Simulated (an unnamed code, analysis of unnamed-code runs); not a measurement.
**BaLiF3 (Pm-3m), F_i by the interstitialcy path: attempt frequency at charge 0**

Aim: the prefactor of a hop in BaLiF3 (Pm-3m) (F_i by the interstitialcy path, charge 0) from the modes of the moving atom at the start and at the top of a path found beforehand. Model: a cell of 80 host atoms with 1 F put in.

Calculated with the unnamed code; plane-wave PAW DFT, PBEsol; finite-difference force constants of the moving atom alone.

## (1) The structure

The cell holds 81 atoms: 16 Ba, 16 Li and 49 F. Cell: a = 11.197 Å, b = 11.197 Å, c = 11.197 Å, α = 60.0°, β = 60.0°, γ = 60.0°. It derives from BaLiF3 (space group Pm-3m). Nearest the centre at fractional (0.562, 0.312, 0.688): F81 at 1.23 Å, F55 at 1.32 Å, F58 at 2.20 Å, Li53 at 2.25 Å, Li14 at 2.30 Å, Ba52 at 2.34 Å, Ba71 at 2.34 Å, F40 at 3.00 Å.

The cell's shortest repeat is 11.2 Å.

## (2) Vibrations of the moving atom at the start point

Harmonic transition-state theory takes the prefactor from the modes at the minimum and at the top. Only the moving atom is displaced, by 0.02 Å, which takes six displaced runs and a reference; the host's atoms are held.

q0_M1.start.modes/input.yaml reads:

```yaml
crystal:
  lattice:
    - [0.0, 7.91722014, 7.91722014]
    - [7.91722014, 0.0, 7.91722014]
    - [7.91722014, 7.91722014, 0.0]
  atoms:
    - { symbol: Ba, position: [0.00248854, -0.00232193, 0.00036256] }
    - { symbol: Ba, position: [0.25022072, 0.24828389, 0.24880595] }
    - { symbol: Li, position: [0.12519027, 0.12333174, 0.12451859] }
    - { symbol: Li, position: [0.37482076, 0.37216148, 0.37559362] }
    - { symbol: F, position: [-0.00227674, 0.24728254, 0.25197513] }
    - { symbol: F, position: [0.24999233, -0.00221056, -0.00020129] }
    - { symbol: F, position: [0.0014549, -0.00144925, 0.24825261] }
    - { symbol: F, position: [0.24376713, 0.24736011, 0.00581058] }
    - { symbol: F, position: [-0.0003208, 0.24779228, -0.0002858] }
    - { symbol: F, position: [0.24997712, -0.00241428, 0.25001179] }
    - { symbol: Ba, position: [0.00024757, -0.00044214, 0.49634346] }
    - { symbol: Ba, position: [0.24873858, 0.24810938, 0.74876608] }
    - { symbol: Li, position: [0.12870973, 0.12459189, 0.62166154] }
    - { symbol: Li, position: [0.36387747, 0.36492158, 0.88584666] }
    - { symbol: F, position: [0.00264129, 0.24769135, 0.74852387] }
    - { symbol: F, position: [0.25028732, -0.00021658, 0.49790325] }
    - { symbol: F, position: [0.00142334, -0.00142914, 0.74830471] }
    - { symbol: F, position: [0.25109715, 0.24900297, 0.49804621] }
    - { symbol: F, position: [0.00200238, 0.24814481, 0.49857869] }
    - { symbol: F, position: [0.2484818, 8.147e-05, 0.74911725] }
    - { symbol: Ba, position: [0.00095715, 0.49756387, -0.000569] }
    - { symbol: Ba, position: [0.24961412, 0.75059525, 0.24716304] }
    - { symbol: Li, position: [0.12873453, 0.62228329, 0.1209841] }
    - { symbol: Li, position: [0.37725927, 0.87417259, 0.37349506] }
    - { symbol: F, position: [0.0048568, 0.74983039, 0.24487124] }
    - { symbol: F, position: [0.24841875, 0.49463959, 0.00144507] }
    - { symbol: F, position: [0.00143228, 0.49855809, 0.24828257] }
    - { symbol: F, position: [0.254242, 0.74770895, -0.00474022] }
    - { symbol: F, position: [0.00077865, 0.74907344, -0.00190907] }
    - { symbol: F, position: [0.2516416, 0.49835631, 0.24890601] }
    - { symbol: Ba, position: [0.00181524, 0.49968005, 0.4972282] }
    - { symbol: Ba, position: [0.23726178, 0.75869858, 0.74714463] }
    - { symbol: Li, position: [0.12661883, 0.62210948, 0.62421181] }
    - { symbol: Li, position: [0.37696335, 0.87552922, 0.87275976] }
    - { symbol: F, position: [7.008e-05, 0.74949549, 0.74820449] }
    - { symbol: F, position: [0.25103192, 0.49928967, 0.49707163] }
    - { symbol: F, position: [0.00140987, 0.49859472, 0.7483086] }
    - { symbol: F, position: [0.25101978, 0.7490487, 0.49822031] }
    - { symbol: F, position: [0.00306053, 0.74946077, 0.49696844] }
    - { symbol: F, position: [0.24551496, 0.49776941, 0.75233787] }
    - { symbol: Ba, position: [0.50098999, -0.0041269, 0.00101556] }
    - { symbol: Ba, position: [0.75311226, 0.24665549, 0.24952776] }
    - { symbol: Li, position: [0.62548304, 0.12309979, 0.12318089] }
    - { symbol: Li, position: [0.87399544, 0.37495433, 0.37571791] }
    - { symbol: F, position: [0.50171401, 0.24810708, 0.2496029] }
    - { symbol: F, position: [0.75256742, -0.00253086, -0.00124436] }
    - { symbol: F, position: [0.5013888, -0.00137818, 0.24829183] }
    - { symbol: F, position: [0.75169577, 0.24825542, -0.00148238] }
    - { symbol: F, position: [0.49716229, 0.24558795, 0.00461888] }
    - { symbol: F, position: [0.75274081, -0.0003433, 0.2467046] }
    - { symbol: Ba, position: [0.50178046, 0.00127448, 0.49573503] }
    - { symbol: Ba, position: [0.76562089, 0.23846392, 0.7495836] }
    - { symbol: Li, position: [0.62574104, 0.12171083, 0.62396215] }
    - { symbol: Li, position: [0.87612776, 0.37515162, 0.8724753] }
    - { symbol: F, position: [0.48720557, 0.22162223, 0.7625258] }
    - { symbol: F, position: [0.75295873, -0.00039965, 0.49668071] }
    - { symbol: F, position: [0.50160238, -0.00171435, 0.74810523] }
    - { symbol: F, position: [0.74834341, 0.24963849, 0.50159337] }
    - { symbol: F, position: [0.50211799, 0.24947972, 0.49557851] }
    - { symbol: F, position: [0.75425086, -0.00286579, 0.74758825] }
    - { symbol: Ba, position: [0.50253367, 0.49315826, 0.01211625] }
    - { symbol: Ba, position: [0.7525541, 0.74896887, 0.24784122] }
    - { symbol: Li, position: [0.62793404, 0.6250705, 0.12105233] }
    - { symbol: Li, position: [0.87755613, 0.87393323, 0.37216551] }
    - { symbol: F, position: [0.50097841, 0.74910311, 0.24710563] }
    - { symbol: F, position: [0.7517437, 0.49804661, -0.00049738] }
    - { symbol: F, position: [0.5014098, 0.49858613, 0.24828343] }
    - { symbol: F, position: [0.75161611, 0.74826582, -0.00132508] }
    - { symbol: F, position: [0.50062485, 0.74774581, 0.00109526] }
    - { symbol: F, position: [0.75110328, 0.4988865, 0.24775851] }
    - { symbol: Ba, position: [0.50017033, 0.5041954, 0.48441835] }
    - { symbol: Ba, position: [0.7539336, 0.74913477, 0.74789469] }
    - { symbol: Li, position: [0.63896432, 0.63223544, 0.61073872] }
    - { symbol: Li, position: [0.87407376, 0.87260661, 0.87501431] }
    - { symbol: F, position: [0.51504679, 0.77493005, 0.73463338] }
    - { symbol: F, position: [0.7544885, 0.50275546, 0.49507983] }
    - { symbol: F, position: [0.48236716, 0.58295736, 0.76675886] }
    - { symbol: F, position: [0.75875724, 0.75007877, 0.49111603] }
    - { symbol: F, position: [0.50565195, 0.75172142, 0.49197823] }
    - { symbol: F, position: [0.75726064, 0.49950377, 0.74432244] }
    - { symbol: F, position: [0.52067995, 0.41358345, 0.72961512] }
  symmetry: { detect: false }
basis:
  ecutwfc: 420
  xc_grid: 2
hamiltonian:
  xc: pbesol
kpoints:
  mp_grid: { grid: [1, 1, 1], shift: [0.25, 0.25, 0.25] }
magnetization:
  spin_polarized: true
  initial_magnetization: 1
  spin_locking: { lock_magnetization: hard }
scf:
  occupations: { method: fixed }
  max_iter: 150
phonons:
  supercell: [1, 1, 1]
  displaced_sites: [80]
  amplitude: 0.02
```

The run is started by

```bash
> dft run input.yaml --threads 32 --pin off --max-ram 84787MiB --backend cuda --events-out ev --progress --plain --runs-dir out --max-vram 78GiB
```

Numbers of over 12 decimals in the logs are rounded to 6 here.

The log of the run:

```text
[... repeated set-up lines and file paths are left out, and long positions are rounded to six places ...]
Engine: dft, aarch64-unknown-linux-gnu
Pseudopotentials: kind: paw
Pseudopotential: Ba, paw, valence charge 10, recommended cutoff 420 eV (normal), Ba.paw
Pseudopotential: Li, paw, valence charge 3, recommended cutoff 420 eV (normal), Li.paw
Pseudopotential: F, paw, valence charge 7, recommended cutoff 420 eV (normal), F.paw
Functional definition: PBEsol
  exchange = pbesol_x
  correlation = pbesol_c
Crystal: 81 atoms, lattice volume = 992.540 Å³
Basis set: ecut = 420 eV, 19579 PW (Γ), exchange–correlation on 150×150×150 points (8 copies of the dense FFT grid, shifted against one another)
Bands: 357, of which v1, the nominal top of the filled ones, is band 276 counted from 1 (275 counted from 0)
Symmetry: 1 space group operations
k-points: 1
Non-local potential: Ba, projectors of the file, l = 0: 3, l = 1: 2, l = 2: 2, l = 3: 2
Non-local potential: Li, projectors of the file, l = 0: 3, l = 1: 2, l = 2: 1
Non-local potential: F, projectors of the file, l = 0: 2, l = 1: 2, l = 2: 1
PAW form: soft (Blöchl's): semilocal exchange-correlation on the pseudo side does not see the compensation charge
PAW frozen core: Ba, regenerated for the run's functional, and the local potential with it (the file was generated under x = pbe(κ = 0.804, μ = 0.219515), c = pbe(β = 0.066725))
PAW frozen core: F, regenerated for the run's functional, and the local potential with it (the file was generated under x = pbe(κ = 0.804, μ = 0.219515), c = pbe(β = 0.066725))
PAW one-centre angular grid: Ba, 194 points (default); XC on 64 Gauss nodes
PAW one-centre angular grid: Li, 110 points (default); XC on 64 Gauss nodes
PAW one-centre angular grid: F, 110 points (default); XC on 64 Gauss nodes
Initial density: superposition of atomic densities (chi_scale 0.1, normalization cell, long waves kept (reshape's long-wave potential 0.25 eV rms))
Starting moments: Σ|m| = 1 μB on 81 of 81 sites
Initial wavefunctions: pseudopotential atomic-orbital guess
[...]
Functional: x = pbesol(κ = 0.804, μ = 0.123457), c = pbesol(β = 0.046)
SCF 1 converged in 15 iterations: F = -136414.530924 eV  dr2 = 7.33e-9
  greatest PAW one-centre occupation: 1.000 electrons in one spin orbital (limit 2), on the Li atom at site 72 (counted from 0), in its partial waves of l = 0
a single point of the input's cell can leave the moments in the input for a lower state (scf.lower_state_search): this run first made a single point of its cell. [...]
[...]
Stability of the state it starts from, as read at its close in the collinear treatment: not read negative (Ritz values of 1 − χ₀K, real part plus size of imaginary part, from 0.92 to 1.0, by its mixing steps under no symmetry); [...]
Starting moments: Σ|m| = 1 μB on 81 of 81 sites; this step starts from the density that it was given
[...]
iter 1 solved again at ethr=3.09e-8 eV; its pass at ethr=3.10e-3 eV (dr2=1.70e-4 eV) is discarded
SCF iter   1: F=—  HF=-136414.529579 eV  |F-HF|=—  |Δ(HF+E_count)|=         —  Δρ=8.31e-7 (↑3.74e-7 ↓8.31e-7)  dr2=8.09e-9  dr2_m=9.72e-10  M=1.000 μB ∫|m|=1.102 μB  β_m=0.30  ethr=3.09e-8  ⟨swp⟩=3.0  Hψ=4470  notcnv=0  defer=158
eigensolver tolerance schedule: the retry pair's looser diagonalisation over-reported the residual by 21016.08 of it (diagonalisation noise at 0.26 of the residual, at the tolerance the schedule requests for it); [...]
preconditioner: auto → Resta (q_TF=auto, 2.473 Å⁻¹)  ε∞=3.5  [insulator: Δε(μ)=1.206 eV  Ē_g=16.983 eV  n_scr=258 (ndim 8)  ℏωp=26.9 eV  f_vac=0.000  ε∞_Penn≈3.5]
spin=Collinear: Resta preconditioning applied to the charge; magnetization (m = ρ↑ − ρ↓) channel mixes plain (no charge-response kernel on spin).
SCF iter   2: F=—  HF=-136414.530924 eV  |F-HF|=—  |Δ(HF+E_count)|=   1.35e-3  Δρ=1.80e-7 (↑1.61e-7 ↓1.80e-7)  dr2=7.53e-10  dr2_m=6.35e-11  M=1.000 μB ∫|m|=1.102 μB  β_m=0.30  ethr=1.00e-12  ⟨swp⟩=19.0  Hψ=6304  notcnv=0
[...]
SCF 2 converged in 3 iterations: F = -136414.530924 eV  dr2 = 2.38e-10
[...]
SCF 3 converged in 11 iterations: F = -136414.529455 eV  dr2 = 9.99e-11
[...]
SCF 4 converged in 9 iterations: F = -136414.529340 eV  dr2 = 1.10e-11
[...]
SCF 5 converged in 10 iterations: F = -136414.529622 eV  dr2 = 4.87e-11
[...]
SCF 6 converged in 8 iterations: F = -136414.529555 eV  dr2 = 6.61e-11
[...]
SCF 7 converged in 12 iterations: F = -136414.529552 eV  dr2 = 9.69e-12
[...]
SCF 8 converged in 9 iterations: F = -136414.529482 eV  dr2 = 2.51e-12
SCF converged after 3 iterations
[...]
k-point 0 ↓: bands = ["-34.9851", "-34.9843", "-34.9818", "-34.9808", [... 48 left out ...] "-14.3527", "-14.3302", "-14.3164", "-14.3098"]
--- Phonons: 6 displaced members + reference (amplitude 0.02 Å, Σ member SCF iterations 59) ---
  symmetry images taken by strict's conditions (phonons.symmetry_images: auto; settled by no image being taken that strict refuses)
  force constants formed among 1 of 81 sites (F 80); the other 80 at rest. The modes move the named sites alone.
  the frequencies, the zero-point energy and the sums are of the block with the acoustic sum rule laid on its rows. Row sums over every site: 1.4e-4 eV/Å² at the most
  transpose residual: 3.2e-3 eV/Å²
  largest component of a force at the reference: 3.9e-3 eV/Å on a named site, 5.1e-3 eV/Å on a site at rest
  frequencies among the named sites at Γ of the cell (cm⁻¹): 304.07 309.10 342.98
  unstable modes among the named sites: 0
  frequencies as built, with no sum rule (cm⁻¹): 304.07 309.10 342.98
  zero-point energy: 0.059274 eV/cell   skipped modes (ω ≤ 0): 0
  not written: the harmonic force-constant file, the file of eigenvectors (these modes' are written with the force constants), the density of states and the dispersion, which are of every site
```

It took 4.5 s on 1 × NVIDIA GB200 with 32 threads of Arm Neoverse V2, shared host; peak memory 2.4 GiB; 23 s of CPU time.

This step gave:

- free energy: -136414.5309 eV
- total moment: 1 μB
- integral of the absolute spin density: 1.104 μB
- spin contamination: 0.002058
- frequencies of moving atom: 304.1, 309.1, 343.0 cm⁻¹ (negative: imaginary)

The three modes are 304, 309 and 343 cm⁻¹: all real, a minimum for this atom with the others held.

## (3) Vibrations of the moving atom at the top of the path

The same at the top, where the mode along the path should be imaginary.

q0_M1.top.modes/input.yaml reads:

```yaml
crystal:
  lattice:
    - [0.0, 7.91722014, 7.91722014]
    - [7.91722014, 0.0, 7.91722014]
    - [7.91722014, 7.91722014, 0.0]
  atoms:
    - { symbol: Ba, position: [0.00295839, -0.00229517, 0.00228663] }
    - { symbol: Ba, position: [0.24989519, 0.25209172, 0.2480946] }
[... 11 atom lines left out ...]
    - { symbol: Li, position: [0.3737172, 0.3782963, 0.87598949] }
[... 25 atom lines left out ...]
    - { symbol: F, position: [0.2540271, 0.49745527, 0.74643798] }
[... 8 atom lines left out ...]
    - { symbol: F, position: [0.50333432, 0.24838662, -0.00453753] }
[... 2 atom lines left out ...]
    - { symbol: Ba, position: [0.76809816, 0.24499018, 0.75498332] }
    - { symbol: Li, position: [0.62720476, 0.12422984, 0.62252095] }
[... 1 atom line left out ...]
    - { symbol: F, position: [0.44377673, 0.19136345, 0.80686333] }
[... 2 atom lines left out ...]
    - { symbol: F, position: [0.76635335, 0.24035297, 0.48347554] }
    - { symbol: F, position: [0.49816762, 0.25373103, 0.50219558] }
    - { symbol: F, position: [0.74735551, 0.00434619, 0.75160439] }
[... 10 atom lines left out ...]
    - { symbol: Ba, position: [0.49467181, 0.51899583, 0.48125099] }
[... 5 atom lines left out ...]
    - { symbol: F, position: [0.48971753, 0.51674588, 0.75980275] }
[... 3 atom lines left out ...]
    - { symbol: F, position: [0.55760807, 0.30939609, 0.6909168] }
  symmetry: { detect: false }
basis:
  ecutwfc: 420
  xc_grid: 2
hamiltonian:
  xc: pbesol
kpoints:
  mp_grid: { grid: [1, 1, 1], shift: [0.25, 0.25, 0.25] }
magnetization:
  spin_polarized: true
  initial_magnetization: 1
  spin_locking: { lock_magnetization: hard }
scf:
  occupations: { method: fixed }
  max_iter: 150
phonons:
  supercell: [1, 1, 1]
  displaced_sites: [80]
  amplitude: 0.02
```

The log of the run:

```text
[...]
Crystal: 81 atoms, lattice volume = 992.540 Å³
Basis set: ecut = 420 eV, 19579 PW (Γ), exchange–correlation on 150×150×150 points (8 copies of the dense FFT grid, shifted against one another)
Bands: 357, of which v1, the nominal top of the filled ones, is band 276 counted from 1 (275 counted from 0)
[... 1 set-up line as in the run before ...]
k-points: 1
[...]
Starting moments: Σ|m| = 1 μB on 81 of 81 sites
[...]
SCF 1 converged in 15 iterations: F = -136414.199804 eV  dr2 = 1.95e-9
[...]
SCF iter   2: F=—  HF=-136414.199804 eV  |F-HF|=—  |Δ(HF+E_count)|=   1.37e-3  Δρ=1.79e-7 (↑1.31e-7 ↓1.79e-7)  dr2=7.51e-10  dr2_m=6.52e-11  M=1.000 μB ∫|m|=1.087 μB  β_m=0.31  ethr=1.00e-12  ⟨swp⟩=19.0  Hψ=6294  notcnv=0
[...]
SCF 2 converged in 3 iterations: F = -136414.199804 eV  dr2 = 3.53e-10
[...]
SCF 3 converged in 11 iterations: F = -136414.199889 eV  dr2 = 1.32e-11
[...]
SCF 4 converged in 9 iterations: F = -136414.199797 eV  dr2 = 1.33e-11
[...]
SCF 5 converged in 9 iterations: F = -136414.198479 eV  dr2 = 6.38e-11
[...]
SCF 6 converged in 8 iterations: F = -136414.198426 eV  dr2 = 2.63e-11
[...]
SCF 7 converged in 11 iterations: F = -136414.197509 eV  dr2 = 2.79e-11
[...]
SCF 8 converged in 8 iterations: F = -136414.197404 eV  dr2 = 9.58e-11
[...]
SCF 9 converged in 3 iterations: F = -136414.199804 eV  dr2 = 3.53e-10
[...]
SCF 10 converged in 9 iterations: F = -136414.199836 eV  dr2 = 7.57e-11
[...]
SCF 11 converged in 10 iterations: F = -136414.199791 eV  dr2 = 7.58e-11
[...]
SCF 12 converged in 9 iterations: F = -136414.199479 eV  dr2 = 1.63e-11
[...]
SCF 13 converged in 9 iterations: F = -136414.199453 eV  dr2 = 2.44e-11
[...]
SCF 14 converged in 10 iterations: F = -136414.199215 eV  dr2 = 3.29e-11
[...]
SCF 15 converged in 10 iterations: F = -136414.199220 eV  dr2 = 3.42e-11
[...]
SCF converged after 3 iterations
[...]
transpose residual: 2.2e-4 eV/Å²
[...]
frequencies among the named sites at Γ of the cell (cm⁻¹): -53.42 310.87 409.94
  unstable modes among the named sites: 1
  frequencies as built, with no sum rule (cm⁻¹): -53.38 310.87 409.94
  zero-point energy: 0.044685 eV/cell   skipped modes (ω ≤ 0): 1, of them read as no rigid motion or as one in doubt: 1 (1.000e0 modes/cell left out, lowest -53.42 cm⁻¹)
[...]
```

It took 7.5 s on 1 × NVIDIA GB200 with 32 threads; peak memory 2.2 GiB.

Numbers from this step:

| Property | Result |
| --- | --- |
| free energy | -136414.1998 eV |
| total moment | 1 μB |
| integral of the absolute spin density | 1.089 μB |
| spin contamination | 0.001957 |
| frequencies of moving atom | -53.42, 310.9, 409.9 cm⁻¹ (negative: imaginary) |

The three modes are 53i, 311 and 410 cm⁻¹: one imaginary, a saddle of first order for this atom with the others held.

## (4) Attempt frequency and hop rate

Analysis of the runs above: harmonic transition-state theory from the moving atom's modes alone (Vineyard), PBEsol.

It gives:

| Item | Value |
| --- | --- |
| attempt frequency | 7.583 THz |

Table of hop rate by temperature:

```csv
temperature (K),hop rate (1/s)
200,34356
300,2.1e7
400,5.1e8
600,1.3e10
800,6.2e10
1000,1.6e11
```

## (5) Outcome

```
attempt frequency (attempt frequency and hop rate) : 7.58 THz
```

In words: The attempt frequency, the product of the three frequencies at the start over that of the two real ones at the top (Vineyard), is 7.6 THz. With the barrier of 0.33 eV it gives 1.3e+10 hops a second at 600 K along this one path; equivalent neighbouring sites multiply that. The host's atoms were held, though they move along the path too, so the prefactor is rough. Keep in mind: one k-point off the zone centre stands for the whole zone; PBEsol makes the gap too small and tends to spread out bound carriers; spin–orbit coupling, which can matter with heavy atoms, is left out.

[Logs are printed without paths, hosts, clocks, repeated set-up lines and the standing remarks that a program may print on its own settings, such as how far it seeks lower states.]

[Hosts, paths, dates, database ids (printed as entryN), source tags and the programs' standing remarks are cut or masked in the printed files.]
